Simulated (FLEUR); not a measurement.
# HoBi: parallel and opposed starts, part 2 of 3

Aim: find out whether HoBi carries moments, and which collinear order costs least.

FLEUR MaX-R8.1; PBE with U = 6 eV on Ho f; all-electron FLAPW, Dirac cores, scalar-relativistic bands.

So far, largest spin moment in the muffin-tin sphere (μB): step 2 (start 1: ferro +) 4.00.

## Step 3: Order 2, typed as antiferro q=(0,0,1/2) +-

An opposed order shows whether neighbours prefer unlike signs.

This order needs a doubled cell of 4 atoms. The mesh is halved along the doubled vector, so that both cells sample the same points. The k list default-1 (kpts.xml, not shown) is a Γ-centred 10×10×5 mesh.

The input, inp.xml:

```
<?xml version="1.0" encoding="UTF-8" standalone="no"?>
<fleurInput fleurInputVersion="0.39">
   <comment>
      HoBi
   </comment>
   <calculationSetup>
      <cutoffs Kmax="3.6" Gmax="10.8" GmaxXC="10.8" numbands="0"/>
      <scfLoop itmax="120" minDistance="0.0001" maxIterBroyd="15" imix="Anderson" alpha="0.05" precondParam="0.0" spinf="2.0" sdNocoIR="T"/>
      <coreElectrons ctail="T" frcor="F" kcrel="0" coretail_lmax="0"/>
      <xcFunctional name="pbe" relativisticCorrections="F"/>
      <magnetism jspins="2"/>
      <soc l_soc="F" theta="0.0" phi="0.0" spav="F"/>
      <expertModes spex="0" secvar="F"/>
      <geometryOptimization l_f="F" forcealpha="1.0" forcemix="BFGS" epsdisp="0.00001" epsforce="0.00001"/>
      <ldaU l_linMix="F" mixParam="0.05" spinf="1.0"/>
   </calculationSetup>
   <cell>
      <bzIntegration valenceElectrons="72.0" mode="hist" fermiSmearingEnergy="0.0055124">
         <kPointListSelection listName="default-1"/>
         <xi:include xmlns:xi="http://www.w3.org/2001/XInclude" href="kpts.xml"> </xi:include>
      </bzIntegration>
      <xi:include xmlns:xi="http://www.w3.org/2001/XInclude" href="sym.xml"> </xi:include>
      <bulkLattice scale="1.0">
         <bravaisMatrix>
            <row-1>    0.0000000000000000     5.8846071520043992     5.8846071520043992</row-1>
            <row-2>    5.8846071520043992     0.0000000000000000     5.8846071520043992</row-2>
            <row-3>   11.7692143040087984    11.7692143040087984     0.0000000000000000</row-3>
         </bravaisMatrix>
      </bulkLattice>
   </cell>
   <atomSpecies>
      <species name="Holmium (H4.001" element="Ho" atomicNumber="67">
         <mtSphere radius="2.8" gridPoints="925" logIncrement="0.014"/>
         <atomicCutoffs lmax="10" lnonsphr="8"/>
         <electronConfig flipSpins="F">
            <coreConfig>(1s1/2) (2s1/2) (2p1/2) (2p3/2) (3s1/2) (3p1/2) (3p3/2) (4s1/2) (3d3/2) (3d5/2) (4p1/2) (4p3/2) (4d3/2) (4d5/2)</coreConfig>
            <valenceConfig>(5s1/2) (5p1/2) (5p3/2) (6s1/2) (4f5/2) (4f7/2)</valenceConfig>
            <stateOccupation state="(4f5/2)" spinUp="3.0" spinDown="1.7142857142857"/>
            <stateOccupation state="(4f7/2)" spinUp="4.0" spinDown="2.2857142857143"/>
         </electronConfig>
         <energyParameters s="6" p="6" d="5" f="4"/>
         <ldaU l="3" U="6.0" J="0.0" l_amf="F"/>
         <lo type="SCLO" l="0" n="5" eDeriv="0"/>
         <lo type="SCLO" l="1" n="5" eDeriv="0"/>
      </species>
      <species name="Holmium (H-4.001" element="Ho" atomicNumber="67">
         <mtSphere radius="2.8" gridPoints="925" logIncrement="0.014"/>
         <atomicCutoffs lmax="10" lnonsphr="8"/>
         <electronConfig flipSpins="F">
            <coreConfig>(1s1/2) (2s1/2) (2p1/2) (2p3/2) (3s1/2) (3p1/2) (3p3/2) (4s1/2) (3d3/2) (3d5/2) (4p1/2) (4p3/2) (4d3/2) (4d5/2)</coreConfig>
            <valenceConfig>(5s1/2) (5p1/2) (5p3/2) (6s1/2) (4f5/2) (4f7/2)</valenceConfig>
            <stateOccupation state="(4f5/2)" spinUp="1.7142857142857" spinDown="3.0"/>
            <stateOccupation state="(4f7/2)" spinUp="2.2857142857143" spinDown="4.0"/>
         </electronConfig>
         <energyParameters s="6" p="6" d="5" f="4"/>
         <ldaU l="3" U="6.0" J="0.0" l_amf="F"/>
         <lo type="SCLO" l="0" n="5" eDeriv="0"/>
         <lo type="SCLO" l="1" n="5" eDeriv="0"/>
      </species>
      <species name="Bismuth (Bi)" element="Bi" atomicNumber="83">
         <mtSphere radius="2.8" gridPoints="925" logIncrement="0.015"/>
         <atomicCutoffs lmax="10" lnonsphr="8"/>
         <electronConfig flipSpins="F">
            <coreConfig>(1s1/2) (2s1/2) (2p1/2) (2p3/2) (3s1/2) (3p1/2) (3p3/2) (4s1/2) (3d3/2) (3d5/2) (4p1/2) (4p3/2) (5s1/2) (4d3/2) (4d5/2) (5p1/2) (5p3/2) (4f5/2) (4f7/2)</coreConfig>
            <valenceConfig>(6s1/2) (5d3/2) (5d5/2) (6p1/2) (6p3/2)</valenceConfig>
            <stateOccupation state="(6p1/2)" spinUp="0.500000" spinDown="0.500000"/>
            <stateOccupation state="(6p3/2)" spinUp="1.000000" spinDown="1.000000"/>
         </electronConfig>
         <energyParameters s="6" p="6" d="6" f="5"/>
         <lo type="SCLO" l="2" n="5" eDeriv="0"/>
      </species>
   </atomSpecies>
   <atomGroups>
      <atomGroup species="Holmium (H4.001">
         <relPos label="                   1">.0000000000 .0000000000 .0000000000</relPos>
         <force calculate="T" relaxXYZ="TTT"/>
      </atomGroup>
      <atomGroup species="Holmium (H-4.001">
         <relPos label="                   2">.0000000000 .0000000000 1.000/2.000</relPos>
         <force calculate="T" relaxXYZ="TTT"/>
      </atomGroup>
      <atomGroup species="Bismuth (Bi)">
         <relPos label="                   3">1.000/2.000 1.000/2.000 1.000/4.000</relPos>
         <relPos label="                   4">1.000/2.000 1.000/2.000 -1.000/4.000</relPos>
         <force calculate="T" relaxXYZ="TTT"/>
      </atomGroup>
   </atomGroups>
   <output dos="F" band="F" slice="F">
      <bandDOS minEnergy="-.5*Htr" maxEnergy="0.5*Htr" sigma="0.015" storeEVData="T"/>
      <plotting iplot="0" polar="F">
         <plot TwoD="T" vec1="  1.0  0.0  0.0" vec2="  0.0  1.0  0.0" vec3="  0.0  0.0  1.0" zero="  0.0  0.0  0.0" file="plot"/>
      </plotting>
      <moessbauerParams electricFieldGradient="F" isomerShift="F" coreHyperfine="F" valenceHyperfine="F"/>
   </output>
</fleurInput>
```

The input, crystal.txt:

```
HoBi
&input film=F cartesian=F /
0.00000000000  3.11400000000  3.11400000000
3.11400000000  0.00000000000  3.11400000000
6.22800000000  6.22800000000  0.00000000000
1.8897261246
1.0 1.0 1.0

4
67 0.00000000000  0.00000000000  0.00000000000 : 4.001
67 0.00000000000  0.00000000000  0.50000000000 : -4.001
83 0.50000000000  0.50000000000  0.25000000000
83 0.50000000000  0.50000000000  0.75000000000

&kpt div1=10 div2=10 div3=5 gamma=T /
```

Run with:

```bash
$ OMP_NUM_THREADS=1 inpgen -f crystal.txt > inpgen.log  # inp.xml is then edited as shown
$ OMP_NUM_THREADS=1 mpirun -n 4 fleur_MPI > fleur.log
```

The program printed:

```text
[banner, memory and clock lines left out]
Welcome to FLEUR        (www.flapw.de)
      MaX-Release 8.1          (www.max-centre.eu)

 ========== k-point set info ==========
 Selected k-point list: default-1
 k-point list type: mesh
 0 x 0 x 0
 Number of k points: 144

 ------------Calculation Setup---------------------------
 Number of PE/node        :            4
 Number of OMP-threads    :            1
 k-points in parallel     :            4
 pe's per k-point         :            1
 No of k-point loops      :           36
 Eigenvalue solver        :       lapack
 Number of basis functions:          703
 Approximate size of matrices (H+S) per k-point:         0.007 GB
 Iteration:     1   Distance:      44.88192124 me/bohr^3
 Iteration:     2   Distance:      42.23634199 me/bohr^3
 Iteration:     3   Distance:      38.62194970 me/bohr^3
 Iteration:     4   Distance:     103.86485167 me/bohr^3
 Iteration:     5   Distance:      30.44345980 me/bohr^3
 Iteration:     6   Distance:      32.44631986 me/bohr^3
 Iteration:     7   Distance:      11.59083428 me/bohr^3
 Iteration:     8   Distance:       2.79891463 me/bohr^3
 Iteration:     9   Distance:       2.90663478 me/bohr^3
 Iteration:    10   Distance:       3.53000897 me/bohr^3
[... 20 iterations left out ...]
 Iteration:    31   Distance:       0.00109671 me/bohr^3
 Iteration:    32   Distance:       0.00094651 me/bohr^3
 Iteration:    33   Distance:       0.00085789 me/bohr^3
 Iteration:    34   Distance:       0.00075616 me/bohr^3
 Iteration:    35   Distance:       0.00096497 me/bohr^3
 Iteration:    36   Distance:       0.00157331 me/bohr^3
 Iteration:    37   Distance:       0.00099601 me/bohr^3
 Iteration:    38   Distance:       0.00031675 me/bohr^3
 Iteration:    39   Distance:       0.00014733 me/bohr^3
 Iteration:    40   Distance:       0.00006539 me/bohr^3

 ********************************************************************
 Run finished successfully
 Stop message:
   all done
 ********************************************************************

--- out.xml (last complete iteration) ---
<iteration numberForCurrentRun="   40" overallNumber="   40">
         [... left out ...]
         <bandgap value="0.0285825228" units="eV"/>
         <sumValenceSingleParticleEnergies value="-21.0851168347" units="Htr"/>
         <FermiEnergy value="0.2937547366" units="Htr"/>
         <valenceDensity>
            <mtCharges spin="1">
               <mtCharge atomType="1" total="11.5495024" s="1.0973902" p="3.0241773" d="0.4399767" f="6.9854235"/>
               <mtCharge atomType="2" total="7.5270255" s="1.0888394" p="3.0105454" d="0.3722214" f="3.0529401"/>
               <mtCharge atomType="3" total="6.7964172" s="0.7706789" p="1.0482251" d="4.9699519" f="0.0058676"/>
            </mtCharges>
            <mtCharges spin="2">
               <mtCharge atomType="1" total="7.5270260" s="1.0888394" p="3.0105454" d="0.3722215" f="3.0529404"/>
               <mtCharge atomType="2" total="11.5495021" s="1.0973902" p="3.0241773" d="0.4399765" f="6.9854235"/>
               <mtCharge atomType="3" total="6.7964173" s="0.7706789" p="1.0482251" d="4.9699519" f="0.0058676"/>
            </mtCharges>
            <spinDependentCharge spin="1" total="35.9999999" interstitial="3.3306375" mtSpheres="32.6693624"/>
            <spinDependentCharge spin="2" total="36.0000001" interstitial="3.3306374" mtSpheres="32.6693627"/>
            <totalCharge value="72.0000000000"/>
         </valenceDensity>
         [... left out ...]
         <magneticMomentsInMTSpheres units="muBohr">
            <globalMagMoment atomType="1" vec="0.00000   0.00000   4.02248"/>
            <localMagMoment atomType="1" vec="0.00000   0.00000   4.02248"/>
            <globalMagMoment atomType="2" vec="0.00000   0.00000  -4.02248"/>
            <localMagMoment atomType="2" vec="0.00000   0.00000  -4.02248"/>
            <globalMagMoment atomType="3" vec="0.00000   0.00000   0.00000"/>
            <localMagMoment atomType="3" vec="0.00000   0.00000   0.00000"/>
         </magneticMomentsInMTSpheres>
         [... left out ...]
         <totalEnergy value="   -68420.3299695779" units="Htr">
            <sumOfEigenvalues value="   -42245.9734023289">
               <coreElectrons value="-42224.8882854943"/>
               <valenceElectrons value="-21.0851168347"/>
            </sumOfEigenvalues>
            <densityCoulombPotentialIntegral value="-118777.3845847732"/>
            <densityEffectivePotentialIntegral value="-120532.2215156821"/>
            <chargeDenXCDenIntegral value="-1341.2819854337"/>
            <FockExchangeEnergyValence value="0.0000000000"/>
            <FockExchangeEnergyCore value="0.0000000000"/>
         [... left out ...]
            <dftUCorrection value="-2.1932031766"/>
            <tkbTimesEntropy value="0.0028324682"/>
            <freeEnergy value="-68420.3328020461"/>
            <extrapolationTo0K value="-68420.3313858120"/>
         </totalEnergy>
         [... left out ...]
         <ldaUDensityMatrixConvergence>
            <distance spin="1" distance="0.000004"/>
            <distance spin="2" distance="0.000005"/>
         </ldaUDensityMatrixConvergence>
         <densityConvergence units="me/bohr^3">
            <chargeDensity spin="1" distance="0.0000401562"/>
            <chargeDensity spin="2" distance="0.0000413534"/>
            <overallChargeDensity distance="0.0000486793"/>
            <spinDensity distance="0.0000653879"/>
         </densityConvergence>
      </iteration>
```

The job ended after 13 min (4 MPI ranks of Arm Neoverse V1, shared host; peak memory 0.59 GiB; 52 min of CPU time).

Spin moment in the muffin-tin sphere by atom:

```
atom  spin moment in the muffin-tin sphere (μB)
 Ho1                                       4.02
 Ho2                                      -4.02
 Bi3                                       0.00
 Bi4                                       0.00
```

Read from the output:

```
free energy                                                       : -1861812.1030 eV
program's band gap on this mesh (in a metal only a level spacing) : 0.02858 eV
magnetization                                                     : 0 μB
final state                                                       : antiferromagnetic
```

It lies 2.16 meV a seeded atom under the first start, and its largest moment is 4.02 μB against 4.00 μB.

## Step 4: Run 3 (antiferro q=(0,1/2,1/2) +-)

Another pattern of signs weighs the neighbour shells otherwise.

This order needs a doubled cell of 4 atoms. The mesh is halved along the doubled vector, so that both cells sample the same points. The k list default-1 (kpts.xml, not shown) is a Γ-centred 10×5×10 mesh.

inp.xml: that of step 3 with these lines changed.

```diff
@@ -25,4 +25,4 @@
             <row-1>    0.0000000000000000     5.8846071520043992     5.8846071520043992</row-1>
-            <row-2>    5.8846071520043992     0.0000000000000000     5.8846071520043992</row-2>
-            <row-3>   11.7692143040087984    11.7692143040087984     0.0000000000000000</row-3>
+            <row-2>   11.7692143040087984     0.0000000000000000    11.7692143040087984</row-2>
+            <row-3>   11.7692143040087984     5.8846071520043992     5.8846071520043992</row-3>
          </bravaisMatrix>
@@ -78,3 +78,3 @@
       <atomGroup species="Holmium (H-4.001">
-         <relPos label="                   2">.0000000000 .0000000000 1.000/2.000</relPos>
+         <relPos label="                   2">.0000000000 1.000/2.000 .0000000000</relPos>
          <force calculate="T" relaxXYZ="TTT"/>
@@ -82,4 +82,7 @@
       <atomGroup species="Bismuth (Bi)">
-         <relPos label="                   3">1.000/2.000 1.000/2.000 1.000/4.000</relPos>
-         <relPos label="                   4">1.000/2.000 1.000/2.000 -1.000/4.000</relPos>
+         <relPos label="                   3">1.000/2.000 .0000000000 1.000/2.000</relPos>
+         <force calculate="T" relaxXYZ="TTT"/>
+      </atomGroup>
+      <atomGroup species="Bismuth (Bi)">
+         <relPos label="                   4">1.000/2.000 1.000/2.000 1.000/2.000</relPos>
          <force calculate="T" relaxXYZ="TTT"/>
```

The input, crystal.txt:

```
HoBi
&input film=F cartesian=F /
0.00000000000  3.11400000000  3.11400000000
6.22800000000  0.00000000000  6.22800000000
6.22800000000  3.11400000000  3.11400000000
1.8897261246
1.0 1.0 1.0

4
67 0.00000000000  0.00000000000  0.00000000000 : 4.001
67 0.00000000000  0.50000000000  0.00000000000 : -4.001
83 0.50000000000  0.00000000000  0.50000000000
83 0.50000000000  0.50000000000  0.50000000000

&kpt div1=10 div2=5 div3=10 gamma=T /
```

The program printed:

```text
[banner, memory and clock lines left out]
Welcome to FLEUR        (www.flapw.de)
      MaX-Release 8.1          (www.max-centre.eu)

 ========== k-point set info ==========
 Selected k-point list: default-1
 k-point list type: mesh
 0 x 0 x 0
 Number of k points: 144

 [... set-up left out ...]
 Iteration:     1   Distance:      44.88042226 me/bohr^3
 Iteration:     2   Distance:      42.22842164 me/bohr^3
 Iteration:     3   Distance:      38.60988774 me/bohr^3
 Iteration:     4   Distance:     103.80771654 me/bohr^3
 Iteration:     5   Distance:      30.46629129 me/bohr^3
[...]
[... left out ...]
            <freeEnergy value="-68420.3326740025"/>
            <extrapolationTo0K value="-68420.3312710464"/>
         </totalEnergy>
         [... left out ...]
         <ldaUDensityMatrixConvergence>
            <distance spin="1" distance="0.000001"/>
            <distance spin="2" distance="0.000001"/>
         </ldaUDensityMatrixConvergence>
         <densityConvergence units="me/bohr^3">
            <chargeDensity spin="1" distance="0.0000146968"/>
            <chargeDensity spin="2" distance="0.0000146462"/>
            <overallChargeDensity distance="0.0000248916"/>
            <spinDensity distance="0.0000155378"/>
         </densityConvergence>
      </iteration>
```

It took 12 min on 4 MPI ranks; peak memory 0.59 GiB; 48 min of CPU time.

Spin moment in the muffin-tin sphere by atom:

| atom | spin moment in the muffin-tin sphere (μB) |
| --- | --- |
| Ho1 | 4.01 |
| Ho2 | -4.01 |
| Bi3 | 0.01 |
| Bi4 | -0.01 |

This step gave:

- free energy: -1861812.0995 eV
- program's band gap on this mesh (in a metal only a level spacing): 0.008100 eV
- magnetization: 0 μB
- final state: antiferromagnetic

It lies 0.415 meV a seeded atom under the first start, and its largest moment is 4.01 μB against 4.00 μB.

## Step 5: The states side by side

Free energies are divided by the number of seeded atoms, so that cells of unlike size compare. Wavevectors q in the names are fractions of the primitive cell's reciprocal vectors.

Orders:

```csv
start,final state,typed order kept,energy over the lowest (meV a seeded atom),largest sphere moment (μB),net moment (μB a primitive cell),mesh matched,CPU time (s)
ferro +,ferromagnetic,yes,2.157,3.999,3.983,yes,181.4
"antiferro q=(0,0,1/2) +-",antiferromagnetic,yes,0,4.022,0,yes,3128
"antiferro q=(0,1/2,1/2) +-",antiferromagnetic,yes,1.742,4.007,0,yes,2900
```

[end of part 2 of 3]

[Logs and program files are shortened in this print: banners, set-up blocks, solver, clock and traceback lines can be left out without a mark of their own.]

[Logs are printed without paths, hosts, clocks, repeated set-up lines and the standing remarks that a program may print on its own settings, such as how far it seeks lower states.]

[Hosts, paths, dates, database ids (printed as entryN), source tags and the programs' standing remarks are cut or masked in the printed files.]

[Where a cell is said to come from a database of computed structures, the database is the Materials Project.]
